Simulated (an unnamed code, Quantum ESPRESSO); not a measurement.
## TaC (Fm-3m): what goes wrong in a phonon run

Aim: a sound run on TaC (Fm-3m), then inputs with one fault each.

Calculated with Quantum ESPRESSO 7.5; DFT LDA, scalar-relativistic, plane waves, JTH PAW pseudopotentials.

The database entry behind the starting cell differs from later determinations by our own check (0.1 to 0.3 % short, probably kX units), so it need not match the best structure at ambient conditions.

### 1. Starting point

It takes space group Fm-3m (No. 225, cubic). The conventional cell has a = 4.411 Å, b = 4.411 Å, c = 4.411 Å, α = 90.00°, β = 90.00°, γ = 90.00°. Nearest to Ta lie 6 C at 2.21 Å. C has 6 Ta at 2.21 Å nearest. Farther neighbours are not listed.

Structure file:

```
Ta C
1.0
    -2.20573    0.00000    2.20573
     0.00000    2.20573    2.20573
    -2.20573    2.20573    0.00000
Ta C
1 1
Direct
  0.00000 0.00000 0.00000
  0.50000 0.50000 0.50000
```

### 2. Ground state

Perturbation theory inherits every error of the wavefunctions, so the threshold is set near the limit of the arithmetic. Occupations are smeared.

Input file scf.in:

```
&CONTROL
  calculation = 'scf'
  prefix      = 'x'
  outdir      = './tmp'
  pseudo_dir  = './pseudo'
  tprnfor     = .true.
  tstress     = .true.
/
&SYSTEM
  ibrav       = 2
  celldm(1)   = 8.33645315
  nat         = 2
  ntyp        = 2
  ecutwfc     = 50.0
  ecutrho     = 250.0
  occupations = 'smearing'
  smearing    = 'mv'
  degauss     = 0.02
/
&ELECTRONS
  conv_thr         = 1.0d-12
  mixing_beta      = 0.7
  electron_maxstep = 100
/
ATOMIC_SPECIES
 Ta    180.9479  Ta.upf
 C      12.0110  C.upf
ATOMIC_POSITIONS crystal
 Ta     0.000000000   0.000000000   0.000000000
 C      0.500000000   0.500000000   0.500000000
K_POINTS automatic
 12 12 12 0 0 0
```

Command:

```console
> OMP_NUM_THREADS=1 mpirun -n 4 pw.x -nk 4 -in scf.in > scf.out
```

Log:

```text
[banners, grids, parts of the stress and lines that vanish by symmetry left out]
Program PWSCF v.7.5
     file Ta.upf: wavefunction(s)  5S 6S 5P 6P 5D 0D renormalized
     file C.upf: wavefunction(s)  0S 2P 0P renormalized
[...]
kinetic-energy cutoff     =      50.0000  Ry
     charge density cutoff     =     250.0000  Ry
     scf convergence threshold =      1.0E-12
[...]
Exchange-correlation= SLA PW NOGX NOGC
                           (   1   4   0   0   0   0   0)
[...]
48 Sym. Ops., with inversion, found
[...]
number of k points=    72  Marzari-Vanderbilt smearing, width (Ry)=  0.0200
[...]
End of self-consistent calculation
[...]
the Fermi energy is    20.0458 ev
!    total energy              =    -726.69191303 Ry
[...]
convergence has been achieved in  13 iterations
[...]
atom    1 type  1   force =    -0.00000000   -0.00000000    0.00000000
     atom    2 type  2   force =     0.00000000    0.00000000   -0.00000000
     Total force =     0.000000     Total SCF correction =     0.000000
[...]
total   stress  (Ry/bohr**3)                   (kbar)     P=       -0.32
[...]
XML data file, charge density, pseudopotentials, collected wavefunctions

   JOB DONE.
```

The job ended after 6.7 s (4 MPI ranks of Arm Neoverse V1, shared host).

Read from the output:

- volume per atom: 10.73 Å³
- pressure: -0.032 GPa
- gap on the k-mesh: 0 eV

The cell stands at -0.032 GPa, close enough for phonons.

### 3. Zone-centre response

At q = 0 one unit cell holds all displacements; symmetry groups them into irreducible representations that are solved one by one. With smeared occupations no response to a homogeneous field can be asked.

Input file ph.in:

```
phonons
&INPUTPH
  prefix       = 'x'
  outdir       = './tmp'
  fildyn       = 'g.dyn'
  tr2_ph       = 1.0d-18
  alpha_mix(1) = 0.4
  nmix_ph      = 8
/
0.000000000 0.000000000 0.000000000
```

Command:

```console
> OMP_NUM_THREADS=1 mpirun -n 4 ph.x -nk 4 -in ph.in > ph.out
```

Log:

```text
[banners, grids, parts of the stress and lines that vanish by symmetry left out]
[banner, memory and clock lines left out]
Program PHONON v.7.5

     ./tmp/x.save/

     file Ta.upf: wavefunction(s)  5S 6S 5P 6P 5D 0D renormalized
     file C.upf: wavefunction(s)  0S 2P 0P renormalized

     IMPORTANT: XC functional enforced from input :
     Exchange-correlation= PW
                           (   1   4   0   0   0   0   0)
     Any further DFT definition will be discarded
     Please, verify this is what you really want

     G-vector sticks info

     Check: negative core charge=   -0.000006
     Reading collected, re-writing distributed wavefunctions in ./tmp/

     Number and degeneracy of irreps per q-point
       N         xq(1)         xq(2)         xq(3)   N irreps
       1   0.000000000   0.000000000   0.000000000       2
        3   3

     Calculation of q =    0.0000000   0.0000000   0.0000000

Possibly too few bands at point    1   0.00000   0.00000   0.00000

     phonons

     bravais-lattice index     =            2
     lattice parameter (alat)  =       8.3365  a.u.
     unit-cell volume          =     144.8385 (a.u.)^3
     number of atoms/cell      =            2
     number of atomic types    =            2
     kinetic-energy cut-off    =      50.0000  Ry
     charge density cut-off    =     250.0000  Ry
     convergence threshold     =      1.0E-18
     beta                      =       0.4000
     number of iterations used =            8
     Exchange-correlation= PW
                           (   1   4   0   0   0   0   0)

     celldm(1)=    8.33645  celldm(2)=    0.00000  celldm(3)=    0.00000
     celldm(4)=    0.00000  celldm(5)=    0.00000  celldm(6)=    0.00000

     crystal axes: (cart. coord. in units of alat)
               a(1) = ( -0.5000  0.0000  0.5000 )
               a(2) = (  0.0000  0.5000  0.5000 )
               a(3) = ( -0.5000  0.5000  0.0000 )

     reciprocal axes: (cart. coord. in units 2 pi/alat)
               b(1) = ( -1.0000 -1.0000  1.0000 )
               b(2) = (  1.0000  1.0000  1.0000 )
               b(3) = ( -1.0000  1.0000 -1.0000 )

     Atoms inside the unit cell:

     Cartesian axes

     site n.  atom      mass           positions (alat units)
        1  Ta    180.9479   tau(    1) = (    0.00000    0.00000    0.00000  )
        2  C      12.0110   tau(    2) = (   -0.50000    0.50000    0.50000  )

     Computing dynamical matrix for
                    q = (   0.0000000   0.0000000   0.0000000 )

     49 Sym.Ops. (with q -> -q+G )

     G cutoff =  440.0914  (   9721 G-vectors)     FFT grid: ( 30, 30, 30)
     G cutoff =  352.0731  (   6879 G-vectors)  smooth grid: ( 27, 27, 27)

     number of k points=    72  Marzari-Vanderbilt smearing, width (Ry)=  0.0200
                       cart. coord. in units 2pi/alat
        k(    1) = (   0.0000000   0.0000000   0.0000000), wk =   0.0011574
        k(    2) = (  -0.0833333   0.0833333  -0.0833333), wk =   0.0092593
        k(    3) = (  -0.1666667   0.1666667  -0.1666667), wk =   0.0092593
        [... further k-points left out ...]

     PseudoPot. # 1 for Ta read from file:
     ./pseudo/Ta.upf
     Pseudo is Projector augmented-wave + core cor, Zval = 13.0
     Shape of augmentation charge: SINC**2
     Using radial grid of 1120 points,  6 beta functions with:
                l(1) =   0
                l(2) =   0
                l(3) =   1
                l(4) =   1
                l(5) =   2
                l(6) =   2
     Q(r) pseudized with 0 coefficients

     PseudoPot. # 2 for C  read from file:
     ./pseudo/C.upf
     Pseudo is Projector augmented-wave + core cor, Zval =  4.0
     Shape of augmentation charge: SINC**2
     Using radial grid of  920 points,  4 beta functions with:
                l(1) =   0
                l(2) =   0
                l(3) =   1
                l(4) =   1
     Q(r) pseudized with 0 coefficients

     Mode symmetry, O_h (m-3m)  point group:

     Atomic displacements:
     There are    2 irreducible representations

     Representation     1      3 modes -  To be done

     Representation     2      3 modes -  To be done

     Alpha used in Ewald sum =   2.5000

     Representation #   1 modes #   1   2   3

     Self-consistent Calculation
      thresh= 1.000E-02 alpha_mix =  0.400 |ddv_scf|^2 =  3.860E-07
      thresh= 6.213E-05 alpha_mix =  0.400 |ddv_scf|^2 =  4.903E-08
      thresh= 2.214E-05 alpha_mix =  0.400 |ddv_scf|^2 =  9.607E-10
      thresh= 3.100E-06 alpha_mix =  0.400 |ddv_scf|^2 =  3.191E-11
      thresh= 5.649E-07 alpha_mix =  0.400 |ddv_scf|^2 =  4.768E-13
      thresh= 6.905E-08 alpha_mix =  0.400 |ddv_scf|^2 =  4.762E-14
      thresh= 2.182E-08 alpha_mix =  0.400 |ddv_scf|^2 =  9.312E-17
      thresh= 9.650E-10 alpha_mix =  0.400 |ddv_scf|^2 =  1.670E-17
      thresh= 4.086E-10 alpha_mix =  0.400 |ddv_scf|^2 =  2.315E-20

     End of self-consistent calculation

     Convergence has been achieved

     Representation #   2 modes #   4   5   6

     Self-consistent Calculation
      thresh= 1.000E-02 alpha_mix =  0.400 |ddv_scf|^2 =  3.510E-06
      thresh= 1.873E-04 alpha_mix =  0.400 |ddv_scf|^2 =  3.868E-07
      thresh= 6.219E-05 alpha_mix =  0.400 |ddv_scf|^2 =  2.253E-09
      thresh= 4.746E-06 alpha_mix =  0.400 |ddv_scf|^2 =  3.519E-11
      thresh= 5.932E-07 alpha_mix =  0.400 |ddv_scf|^2 =  4.718E-12
      thresh= 2.172E-07 alpha_mix =  0.400 |ddv_scf|^2 =  2.616E-13
      thresh= 5.114E-08 alpha_mix =  0.400 |ddv_scf|^2 =  1.364E-15
      thresh= 3.693E-09 alpha_mix =  0.400 |ddv_scf|^2 =  2.259E-16
      thresh= 1.503E-09 alpha_mix =  0.400 |ddv_scf|^2 =  9.299E-20

     End of self-consistent calculation

     Convergence has been achieved

     Number of q in the star =    1
     List of q in the star:
          1   0.000000000   0.000000000   0.000000000

     Diagonalizing the dynamical matrix

     q = (    0.000000000   0.000000000   0.000000000 )

 **************************************************************************
     freq (    1) =       0.031058 [THz] =       1.035988 [cm-1]
     freq (    2) =       0.031058 [THz] =       1.035988 [cm-1]
     freq (    3) =       0.031058 [THz] =       1.035988 [cm-1]
     freq (    4) =      17.289303 [THz] =     576.709079 [cm-1]
     freq (    5) =      17.289303 [THz] =     576.709079 [cm-1]
     freq (    6) =      17.289303 [THz] =     576.709079 [cm-1]
 **************************************************************************

     Mode symmetry, O_h (m-3m)  point group:

     freq (   1-   3) =          1.0  [cm-1]   --> T_1u G_15  G_4- I
     freq (   4-   6) =        576.7  [cm-1]   --> T_1u G_15  G_4- I
```

It took 76 s on 4 MPI ranks; 5.1 min of CPU time.

This step gave:

| Item | Value |
| --- | --- |
| largest acoustic frequency at the zone centre before the sum rule | 1.04 cm⁻¹ |
| highest optical zone-centre mode (no LO-TO term) | 576.7 cm⁻¹ |
| lowest optical zone-centre mode | 576.7 cm⁻¹ |

Optical modes; normalised displacements of the dynamical-matrix file. Modes at Γ, with each element's share of the kinetic energy:

```
mode  frequency (cm⁻¹)  symmetry  Ta %  C %
   1             576.7       T1u     6   94
   2             576.7       T1u     6   94
   3             576.7       T1u     6   94
```

Displacements in mode 1 (576.7 cm⁻¹), the largest set to 1:
```
Ta1 -0.02  0.00  0.07
C2   0.26  0.00 -1.00
```

The acoustic modes at Γ come out as far as 1.0 cm⁻¹ from zero, where they should vanish, a small numerical error.

### 4. Linear response at Γ: too few response iterations

It starts from a fresh copy of the ground state of step 2.

Input file ph.in:

```
phonons
&INPUTPH
  prefix       = 'x'
  outdir       = './tmp'
  fildyn       = 'b.dyn'
  tr2_ph       = 1.0d-18
  alpha_mix(1) = 0.4
  nmix_ph      = 8
  niter_ph     = 3
/
0.000000000 0.000000000 0.000000000
```

Log:

```text
[banners, grids, parts of the stress and lines that vanish by symmetry left out]
[banner, memory and clock lines left out]
Program PHONON v.7.5

[...]
Exchange-correlation= PW
                           (   1   4   0   0   0   0   0)
[...]
kinetic-energy cut-off    =      50.0000  Ry
     charge density cut-off    =     250.0000  Ry
     convergence threshold     =      1.0E-18
[...]
Exchange-correlation= PW
                           (   1   4   0   0   0   0   0)
[...]
q = (   0.0000000   0.0000000   0.0000000 )
     49 Sym.Ops. (with q -> -q+G )
     G cutoff =  440.0914  (   9721 G-vectors)     FFT grid: ( 30, 30, 30)
     G cutoff =  352.0731  (   6879 G-vectors)  smooth grid: ( 27, 27, 27)
     number of k points=    72  Marzari-Vanderbilt smearing, width (Ry)=  0.0200
[...]
Mode symmetry, O_h (m-3m)  point group:
[...]
Representation #   1 modes #   1   2   3
[...]
End of self-consistent calculation

     No convergence has been achieved
```

Elapsed: 13 s, on 4 MPI ranks.

The run stopped without converging: “No convergence has been achieved”.

The fault: too few response iterations.

The loop was cut before tr2_ph was met; niter_ph has to be raised, or the run recovered.

### 5. Ground state: a smearing far too narrow for the mesh

A fault is put into the input on purpose.

scf.in: that of step 2 with these lines changed.

```diff
@@ -17,8 +17,8 @@
   smearing    = 'mv'
-  degauss     = 0.02
+  degauss     = 5.0d-04
 /
 &ELECTRONS
-  conv_thr         = 1.0d-12
+  conv_thr         = 1.0d-10
   mixing_beta      = 0.7
-  electron_maxstep = 100
+  electron_maxstep = 60
 /
```

Command:

```console
> OMP_NUM_THREADS=1 mpirun -n 4 pw.x -nk 4 -in scf.in > scf.out
```

Log:

```text
[banners, grids, parts of the stress and lines that vanish by symmetry left out]
[banner, memory and clock lines left out]
Program PWSCF v.7.5

[...]
kinetic-energy cutoff     =      50.0000  Ry
     charge density cutoff     =     250.0000  Ry
     scf convergence threshold =      1.0E-10
[...]
Exchange-correlation= SLA PW NOGX NOGC
                           (   1   4   0   0   0   0   0)
[...]
48 Sym. Ops., with inversion, found
[...]
number of k points=    72  Marzari-Vanderbilt smearing, width (Ry)=  0.0005
[...]
End of self-consistent calculation
[...]
the Fermi energy is    19.9985 ev
!    total energy              =    -726.69164205 Ry
[...]
convergence has been achieved in  12 iterations
[...]
atom    1 type  1   force =    -0.00000000   -0.00000000   -0.00000000
     atom    2 type  2   force =     0.00000000   -0.00000000    0.00000000
     Total force =     0.000000     Total SCF correction =     0.000000
[...]
total   stress  (Ry/bohr**3)                   (kbar)     P=       -0.64
[...]
XML data file, charge density, pseudopotentials, collected wavefunctions
```

It took 6.3 s on 4 MPI ranks; 25 s of CPU time.

The program raised no error, yet the settings are not those of a careful run.

The fault: a smearing far too narrow for the mesh; the pressure is -0.064 GPa against -0.032 GPa in the sound run.

With so few points the Fermi surface is sampled by chance; width and mesh have to be chosen together.

### 6. Linear response at Γ: a smearing far too narrow for the mesh

The response is run on the faulty ground state of the step before.

It starts from a fresh copy of the ground state of step 5.

ph.in: that of step 4 with these lines changed.

```diff
@@ -8,3 +8,3 @@
   nmix_ph      = 8
-  niter_ph     = 3
+  niter_ph     = 50
 /
```

Command:

```console
> OMP_NUM_THREADS=1 mpirun -n 4 ph.x -nk 4 -in ph.in > ph.out
```

Log:

```text
[banners, grids, parts of the stress and lines that vanish by symmetry left out]
[banner, memory and clock lines left out]
Program PHONON v.7.5

[...]
Exchange-correlation= PW
                           (   1   4   0   0   0   0   0)
[...]
kinetic-energy cut-off    =      50.0000  Ry
     charge density cut-off    =     250.0000  Ry
     convergence threshold     =      1.0E-18
[...]
Exchange-correlation= PW
                           (   1   4   0   0   0   0   0)
[...]
q = (   0.0000000   0.0000000   0.0000000 )
     49 Sym.Ops. (with q -> -q+G )
     G cutoff =  440.0914  (   9721 G-vectors)     FFT grid: ( 30, 30, 30)
     G cutoff =  352.0731  (   6879 G-vectors)  smooth grid: ( 27, 27, 27)
     number of k points=    72  Marzari-Vanderbilt smearing, width (Ry)=  0.0005
[...]
Mode symmetry, O_h (m-3m)  point group:
[...]
Representation #   1 modes #   1   2   3
[...]
End of self-consistent calculation
     Convergence has been achieved
     Representation #   2 modes #   4   5   6
[...]
End of self-consistent calculation
     Convergence has been achieved
[...]
q = (    0.000000000   0.000000000   0.000000000 )
[...]
freq (    1) =       0.034240 [THz] =       1.142129 [cm-1]
     freq (    2) =       0.034240 [THz] =       1.142129 [cm-1]
     freq (    3) =       0.034240 [THz] =       1.142129 [cm-1]
     freq (    4) =      17.316131 [THz] =     577.603954 [cm-1]
     freq (    5) =      17.316131 [THz] =     577.603954 [cm-1]
     freq (    6) =      17.316131 [THz] =     577.603954 [cm-1]
[...]
Mode symmetry, O_h (m-3m)  point group:
     freq (   1-   3) =          1.1  [cm-1]   --> T_1u G_15  G_4- I
     freq (   4-   6) =        577.6  [cm-1]   --> T_1u G_15  G_4- I
```

It took 74 s on 4 MPI ranks.

The run ended normally, but on settings that are not sound.

The fault: a smearing far too narrow for the mesh; here no optical mode moves by more than 0.9 cm⁻¹.

### 7. Outcome

| Quantity | Value |
| --- | --- |
| Too few response iterations (ph.x) | not converged: No convergence has been achieved |
| A smearing far too narrow for the mesh (pw.x) | ran to the end; the pressure is -0.064 GPa against -0.032 GPa in the sound run |
| A smearing far too narrow for the mesh (ph.x) | ran to the end; here no optical mode moves by more than 0.9 cm⁻¹ |

**Reading.** With too few response iterations the run ends without a converged result. For this crystal a smearing far too narrow for the mesh did no harm to the frequencies.

[Host names and launcher messages were left out of these logs when they were recorded.]

[Logs are printed without paths, hosts, clocks, repeated set-up lines and the standing remarks that a program may print on its own settings, such as how far it seeks lower states.]

[Hosts, paths, dates, database ids (printed as entryN), source tags and the programs' standing remarks are cut or masked in the printed files.]
